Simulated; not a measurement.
## Charge state 0 of Cd_S in CdS (P6_3mc)

One charge state (0) of a antisite in CdS (P6_3mc), run in a cell of 72 host atoms with 1 S taken out and 1 Cd put in.

Calculated with an electronic-structure code; plane-wave PAW DFT, r2SCAN; relaxation and single points of a defect supercell.

## 1. The structure

The cell holds 72 atoms: 37 Cd and 35 S. Its edges and angles: a = 12.492 Å, b = 12.492 Å, c = 13.535 Å, α = 90.0°, β = 90.0°, γ = 120.0°. It derives from CdS (space group P6_3mc). Nearest the centre at fractional (0.556, 0.444, 0.438): Cd35 at 0.00 Å, Cd30 at 2.54 Å, Cd62 at 2.54 Å, Cd38 at 2.54 Å, Cd33 at 2.55 Å, S32 at 4.15 Å, S28 at 4.15 Å, S64 at 4.15 Å.

Screening for the image-charge correction: ε∞ = (6.29, 6.29, 6.38), ε0 = (9.82, 9.82, 10.49), computed on the host (DFPT, PBEsol, on the r2SCAN cell), and a cell off the functional's own equilibrium shifts the ionic part.

The cell's shortest repeat is 12.5 Å.

## 2. Relaxation, r2SCAN

Each atom starts 0.05 Å or so off its site in a random direction: a symmetric start keeps its symmetry, and would miss off-centre moves and Jahn–Teller distortions. Forces are taken at one point at (¼, ¼, ¼).

Contents of q0.relax/input.yaml:

```yaml
crystal:
  lattice:
    - [12.49167814, -9.0e-08, 0.0]
    - [-6.245839, 10.81811065, 0.0]
    - [0.0, 0.0, 13.53501593]
  atoms:
    - { symbol: Cd, position: [0.22222222, 0.11111111, 0.25005261] }
    - { symbol: Cd, position: [0.11111111, 0.22222222, 5.261e-05] }
    - { symbol: S, position: [0.22222222, 0.11111111, 0.43844739] }
    - { symbol: S, position: [0.11111111, 0.22222222, 0.18844739] }
    - { symbol: Cd, position: [0.22222222, 0.11111111, 0.75005261] }
    - { symbol: Cd, position: [0.11111111, 0.22222222, 0.50005261] }
    - { symbol: S, position: [0.22222222, 0.11111111, 0.93844739] }
    - { symbol: S, position: [0.11111111, 0.22222222, 0.68844739] }
    - { symbol: Cd, position: [0.22222222, 0.44444444, 0.25005261] }
    - { symbol: Cd, position: [0.11111111, 0.55555556, 5.261e-05] }
    - { symbol: S, position: [0.22222222, 0.44444444, 0.43844739] }
    - { symbol: S, position: [0.11111111, 0.55555556, 0.18844739] }
    - { symbol: Cd, position: [0.22222222, 0.44444444, 0.75005261] }
    - { symbol: Cd, position: [0.11111111, 0.55555556, 0.50005261] }
    - { symbol: S, position: [0.22222222, 0.44444444, 0.93844739] }
    - { symbol: S, position: [0.11111111, 0.55555556, 0.68844739] }
    - { symbol: Cd, position: [0.22222222, 0.77777778, 0.25005261] }
    - { symbol: Cd, position: [0.11111111, 0.88888889, 5.261e-05] }
    - { symbol: S, position: [0.22222222, 0.77777778, 0.43844739] }
    - { symbol: S, position: [0.11111111, 0.88888889, 0.18844739] }
    - { symbol: Cd, position: [0.22222222, 0.77777778, 0.75005261] }
    - { symbol: Cd, position: [0.11111111, 0.88888889, 0.50005261] }
    - { symbol: S, position: [0.22222222, 0.77777778, 0.93844739] }
    - { symbol: S, position: [0.11111111, 0.88888889, 0.68844739] }
    - { symbol: Cd, position: [0.55555556, 0.11111111, 0.25005261] }
    - { symbol: Cd, position: [0.44444444, 0.22222222, 5.261e-05] }
    - { symbol: S, position: [0.55555556, 0.11111111, 0.43844739] }
    - { symbol: S, position: [0.44444444, 0.22222222, 0.18844739] }
    - { symbol: Cd, position: [0.55555556, 0.11111111, 0.75005261] }
    - { symbol: Cd, position: [0.44444444, 0.22222222, 0.50005261] }
    - { symbol: S, position: [0.55555556, 0.11111111, 0.93844739] }
    - { symbol: S, position: [0.44444444, 0.22222222, 0.68844739] }
    - { symbol: Cd, position: [0.55555556, 0.44444444, 0.25005261] }
    - { symbol: Cd, position: [0.44444444, 0.55555556, 5.261e-05] }
    - { symbol: Cd, position: [0.55555556, 0.44444444, 0.43844739] }
    - { symbol: S, position: [0.44444444, 0.55555556, 0.18844739] }
    - { symbol: Cd, position: [0.55555556, 0.44444444, 0.75005261] }
    - { symbol: Cd, position: [0.44444444, 0.55555556, 0.50005261] }
    - { symbol: S, position: [0.55555556, 0.44444444, 0.93844739] }
    - { symbol: S, position: [0.44444444, 0.55555556, 0.68844739] }
    - { symbol: Cd, position: [0.55555556, 0.77777778, 0.25005261] }
    - { symbol: Cd, position: [0.44444444, 0.88888889, 5.261e-05] }
    - { symbol: S, position: [0.55555556, 0.77777778, 0.43844739] }
    - { symbol: S, position: [0.44444444, 0.88888889, 0.18844739] }
    - { symbol: Cd, position: [0.55555556, 0.77777778, 0.75005261] }
    - { symbol: Cd, position: [0.44444444, 0.88888889, 0.50005261] }
    - { symbol: S, position: [0.55555556, 0.77777778, 0.93844739] }
    - { symbol: S, position: [0.44444444, 0.88888889, 0.68844739] }
    - { symbol: Cd, position: [0.88888889, 0.11111111, 0.25005261] }
    - { symbol: Cd, position: [0.77777778, 0.22222222, 5.261e-05] }
    - { symbol: S, position: [0.88888889, 0.11111111, 0.43844739] }
    - { symbol: S, position: [0.77777778, 0.22222222, 0.18844739] }
    - { symbol: Cd, position: [0.88888889, 0.11111111, 0.75005261] }
    - { symbol: Cd, position: [0.77777778, 0.22222222, 0.50005261] }
    - { symbol: S, position: [0.88888889, 0.11111111, 0.93844739] }
    - { symbol: S, position: [0.77777778, 0.22222222, 0.68844739] }
    - { symbol: Cd, position: [0.88888889, 0.44444444, 0.25005261] }
    - { symbol: Cd, position: [0.77777778, 0.55555556, 5.261e-05] }
    - { symbol: S, position: [0.88888889, 0.44444444, 0.43844739] }
    - { symbol: S, position: [0.77777778, 0.55555556, 0.18844739] }
    - { symbol: Cd, position: [0.88888889, 0.44444444, 0.75005261] }
    - { symbol: Cd, position: [0.77777778, 0.55555556, 0.50005261] }
    - { symbol: S, position: [0.88888889, 0.44444444, 0.93844739] }
    - { symbol: S, position: [0.77777778, 0.55555556, 0.68844739] }
    - { symbol: Cd, position: [0.88888889, 0.77777778, 0.25005261] }
    - { symbol: Cd, position: [0.77777778, 0.88888889, 5.261e-05] }
    - { symbol: S, position: [0.88888889, 0.77777778, 0.43844739] }
    - { symbol: S, position: [0.77777778, 0.88888889, 0.18844739] }
    - { symbol: Cd, position: [0.88888889, 0.77777778, 0.75005261] }
    - { symbol: Cd, position: [0.77777778, 0.88888889, 0.50005261] }
    - { symbol: S, position: [0.88888889, 0.77777778, 0.93844739] }
    - { symbol: S, position: [0.77777778, 0.88888889, 0.68844739] }
  host:
    repeats: [3, 3, 2]
    atoms:
      - { symbol: Cd, position: [0.66666667, 0.33333333, 0.50010522] }
      - { symbol: Cd, position: [0.33333333, 0.66666667, 0.00010522] }
      - { symbol: S, position: [0.66666667, 0.33333333, 0.87689478] }
      - { symbol: S, position: [0.33333333, 0.66666667, 0.37689478] }
basis:
  ecutwfc: 500
  xc_grid: 2
hamiltonian:
  xc: r2scan
  pseudopotentials: { kind: paw, paw: { folder: soft_1 } }
kpoints:
  mp_grid: { grid: [1, 1, 1], shift: [0.25, 0.25, 0.25] }
scf:
  occupations: { method: fixed }
  max_iter: 80
output:
  forces: true
  charged_corrections:
    epsilon: [6.29, 6.29, 6.38]
    static_epsilon: [9.82, 9.82, 10.49]
    defect_position: [0.555556, 0.444444, 0.438447]
relax:
  f_tol: 0.02
  max_steps: 80
  random_displacement: { amplitude: 0.05, seed: 1500 }
checkpoint:
  write: "../q0.relax.run"
  compress: false
  write_wavefunctions: true
  write_every: 100000
```

Launch:

```console
$ dft run input.yaml --threads 32 --pin off --max-ram 56524MiB --backend cuda --events-out ev --progress --plain --runs-dir out --max-vram 78GiB
```

Log:

```text
[... repeated set-up lines and file paths are left out, and long positions are rounded to six places ...]
Engine: dft, aarch64-unknown-linux-gnu
[...]
Pseudopotential: Cd, paw, valence charge 20, recommended cutoff 500 eV (meta_gga), soft_1/Cd.paw
Pseudopotential: S, paw, valence charge 6, recommended cutoff 500 eV (meta_gga), soft_1/S.paw
Functional definition: r2SCAN
[...]
Crystal: 72 atoms, lattice volume = 1829.073 Å³
Basis set: ecut = 500 eV, 46549 PW (Γ), exchange–correlation on 192×192×200 points (8 copies of the dense FFT grid, shifted against one another)
Bands: 570, of which v1, the nominal top of the filled ones, is band 475 counted from 1 (474 counted from 0)
[...]
k-points: 1
[...]
Functional: x = r2scan, c = r2scan; τ floored in thin density (d = 2e-4 eV/Å³)
[...]
SCF 1 converged in 11 iterations: F = -337681.359113 eV  dr2 = 3.35e-6
[...]
relax step   1: F+E_penalty+E_count = -337681.35911258 eV  Δ(F+E_penalty+E_count) = +0.000e0 eV  max|allowed force component| = 1.383e0 eV/Å  Δτ_max = 0.0000 Å  (11 SCF iters, dr2 threshold 1.00e-5 eV [...]
[... the SCF cycles and remarks between the steps are left out from here to the last step ...]
relax step   9: F+E_penalty+E_count = -337683.19975581 eV  Δ(F+E_penalty+E_count) = -2.450e-2 eV  max|allowed force component| = 8.098e-2 eV/Å  Δτ_max = 0.2000 Å  (7 SCF iters, dr2 threshold 2.84e-6 e [...]
relax step  10: F+E_penalty+E_count = -337683.20736864 eV  Δ(F+E_penalty+E_count) = -7.613e-3 eV  max|allowed force component| = 6.724e-2 eV/Å  Δτ_max = 0.1163 Å  (7 SCF iters, dr2 threshold 3.46e-6 e [...]
[...]
relax step  13: F+E_penalty+E_count = -337683.21382852 eV  Δ(F+E_penalty+E_count) = -3.131e-7 eV  max|allowed force component| = 1.743e-2 eV/Å  Δτ_max = 0.0000 Å  (4 SCF iters, accepted)
[...]
SCF converged after 2 iterations
[...]
```

Elapsed: 17 s, on 1 × NVIDIA GB200 with 32 threads of Arm Neoverse V2, shared host; peak memory 2.9 GiB.

Relaxation path:

```tsv
step	energy less that of the first step (eV)	largest force component (eV/Å)
1	0.0000	1.3825
2	-1.1893	0.4238
3	-1.4704	0.3161
4	-1.6067	0.2887
5	-1.6974	0.2403
6	-1.7668	0.1437
7	-1.7993	0.1026
8	-1.8161	0.0746
9	-1.8406	0.0810
10	-1.8483	0.0672
11	-1.8535	0.0599
12	-1.8547	0.0173
13	-1.8547	0.0174
```

The atoms that moved most (Å, from the sites as typed, ahead of the random displacement, the mean shift of all atoms taken out):

```tsv
atom	dx	dy	dz	length
Cd62	-0.153	-0.024	-0.804	0.819
Cd33	0.499	0.377	0.068	0.630
Cd30	-0.307	-0.331	0.327	0.557
Cd38	-0.449	-0.010	0.294	0.537
Cd35	-0.424	-0.282	0.047	0.511
S60	0.396	0.237	-0.219	0.511
S64	-0.087	-0.059	-0.371	0.386
S28	0.087	0.265	0.097	0.295
```

The largest force component ends at 0.0174 eV/Å, within the tolerance of 0.02 eV/Å. The energy fell by 1.85 eV, counted from the randomly displaced start.

Neighbours of Cd35 at the end:

```tsv
atom	distance (Å)
Cd30	2.697
Cd62	2.769
Cd33	2.772
Cd38	2.789
S28	3.850
S11	3.912
S3	3.943
S36	3.952
```

## 3. Levels and charges at this geometry

Defect states can disperse in a cell of this size, so the energy is taken again at a 2×2×2 shifted mesh, on the relaxed structure. This run also reports how far each state near the gap is spread.

The sampling is now a 2×2×2 shifted mesh.

Contents of q0.point/input.yaml:

```yaml
crystal:
  checkpoint: "../q0.relax.run"
  host: checkpoint
basis:
  ecutwfc: 500
  xc_grid: 2
hamiltonian:
  xc: r2scan
  pseudopotentials: { kind: paw, paw: { folder: soft_1 } }
kpoints:
  mp_grid: { grid: [2, 2, 2], shift: [0.5, 0.5, 0.5] }
scf:
  occupations: { method: fermi_dirac, width: 0.01 }
  max_iter: 80
output:
  forces: true
  eigenvalues: true
  charged_corrections:
    epsilon: [6.29, 6.29, 6.38]
    static_epsilon: [9.82, 9.82, 10.49]
    defect_position: [0.555556, 0.444444, 0.438447]
  eigenstates: { localisation: true }
  populations: true
  band_densities: [{ bands: [v1, v1] }, { bands: [c1, c1] }]
  write_density: true
  write_potential: true
  volumetric_format: npy
  elf: true
checkpoint:
  read: "../q0.relax.run"
  write: "../q0.point.run"
  compress: false
  write_wavefunctions: false
  write_every: 100000
```

Log:

```text
crystal.checkpoint: the structure is that of <dir>, a `relax` run, at its step 13: its result, under r2scan at a charge of 0 e; 72 atoms read, 0 with a starting moment; crystal.structure_sha256 for th [...]
[...]
Crystal: 72 atoms, lattice volume = 1829.073 Å³
Basis set: ecut = 500 eV, 46549 PW (Γ), exchange–correlation on 192×192×200 points (8 copies of the dense FFT grid, shifted against one another)
Bands: 570, of which v1, the nominal top of the filled ones, is band 475 counted from 1 (474 counted from 0)
[...]
k-points: 4 of 8 (time reversal used)
[...]
SCF iter   2: F=—  HF=-337682.438983 eV  |F-HF|=—  |Δ(HF+E_count)|=   7.49e-3  Δρ=4.45e-4  dr2=5.12e-3  dr2_τ=1.19e-4  ethr=2.63e-6  ⟨swp⟩=3.2  Hψ=3835  notcnv=0
[...]
SCF iter   6: F=—  HF=-337682.454703 eV  |F-HF|=—  |Δ(HF+E_count)|=   1.63e-6  Δρ=4.90e-6  dr2=4.49e-7  dr2_τ=2.57e-8  ethr=4.74e-10  ⟨swp⟩=2.0  Hψ=4180  notcnv=0
SCF iter   7: F=-337682.454703 eV  HF=-337682.454703 eV  |F-HF|=9.72e-9  |Δ(HF+E_count)|=   5.02e-8  Δρ=1.45e-6  dr2=4.50e-8  dr2_τ=2.23e-9  ethr=1.05e-11  ⟨swp⟩=16.8  Hψ=29693  notcnv=0
SCF 1 converged in 7 iterations: F = -337682.454703 eV  dr2 = 4.50e-8
[...]
SCF converged after 7 iterations
Free energy (F): -337682.454703 eV
[...]
--- Löwdin populations: 72 sites ---
[...]
spilling = 0.007539 (of n_electrons = 950.000000)
--- Band densities, each state counted as filled ---
[...]
```

Wall time 8.4 s (1 × NVIDIA GB200 with 32 threads); peak memory 4.1 GiB.

Under r2SCAN at a 2×2×2 shifted mesh the largest force component on this structure is 0.07 eV/Å.

States next to the filling edge at the first k-point, on the run's own zero (eigenstates.tsv). The participation number counts the atoms that a state is spread over, of 72; bands count from 0.

```tsv
spin	band	energy (eV)	occupation	participation	largest share on	share
both	469	5.990	2.00	47.9	S44	0.04
both	470	6.009	2.00	46.7	S31	0.04
both	471	6.029	2.00	44.5	S63	0.04
both	472	6.157	2.00	46.2	S20	0.04
both	473	6.189	2.00	44.8	S71	0.04
both	474	7.610	2.00	10.2	Cd35	0.22
both	475	8.707	0.00	11.4	Cd35	0.21
both	476	8.931	0.00	23.3	Cd35	0.15
both	477	9.466	0.00	30.5	Cd35	0.12
both	478	9.763	0.00	62.8	Cd13	0.03
both	479	9.833	0.00	58.4	Cd58	0.03
```

Under r2SCAN at the first k-point of a 2×2×2 shifted mesh, the highest filled state is spread over 10 of 72 atoms, and the lowest empty one, 1.10 eV above it, is spread over 11 of 72 atoms.

From the caveats of place-levels on the r2SCAN run of this state at a 2×2×2 shifted mesh, each cut to its opening words:

- charge 0: its displacements don't fall off away from the defect: farther atoms stand 0.083 Å off the host's places

## 4. What came out

```
charge                                                                 : 0
total moment                                                           : none, the run has no spin polarisation
energy gained in the first finished relaxation of this state as set up : 1.85 eV, from the randomly displaced start
largest displacement from the ideal sites                              : 0.82 Å
neighbours of Cd35                                                     : Cd 2.70, Cd 2.77, Cd 2.77, Cd 2.79, S 3.85, S 3.91, S 3.94, S 3.95 Å
move of Cd35 off its site                                              : 0.51 Å
highest filled state at the first k-point                              : spread over 10 of 72 atoms
lowest empty state at the first k-point                                : 1.10 eV above it, spread over 11 of 72 atoms
```

At charge 0 the cell relaxes by 1.85 eV from its start (a figure that depends in part on that start) in its first finished relaxation; after the last one (r2SCAN) atoms stand up to 0.82 Å from the ideal sites; at the first k-point the highest filled state is spread over 10 of 72 atoms and the lowest empty one lies 1.10 eV above it. place-levels (r2SCAN) holds charge 0 at 0 μB, and puts (+1/0) at 1.48 eV (no change of the lowest state) and (0/−1) at 1.91 eV (with band filling) above the valence top, with a gap of 1.63 eV. The energy fell by 1.855 eV from the randomly displaced start; against the sites as typed, Cd62 ends farthest off, by 0.82 Å, once the mean shift is taken out. Keep in mind: r2SCAN makes the gap too small and tends to spread out bound carriers; spin–orbit coupling, which can matter with heavy atoms, is left out.

[Logs are printed without paths, hosts, clocks, repeated set-up lines and the standing remarks that a program may print on its own settings, such as how far it seeks lower states.]

[Hosts, paths, dates, database ids (printed as entryN), source tags and the programs' standing remarks are cut or masked in the printed files.]

[A defect's name tells the site on which it was built; relaxed atoms can leave that site.]

[For some hosts the program warned that the k-mesh of the response run may be too coarse for force constants and the static dielectric constant; such warnings are not shown here.]
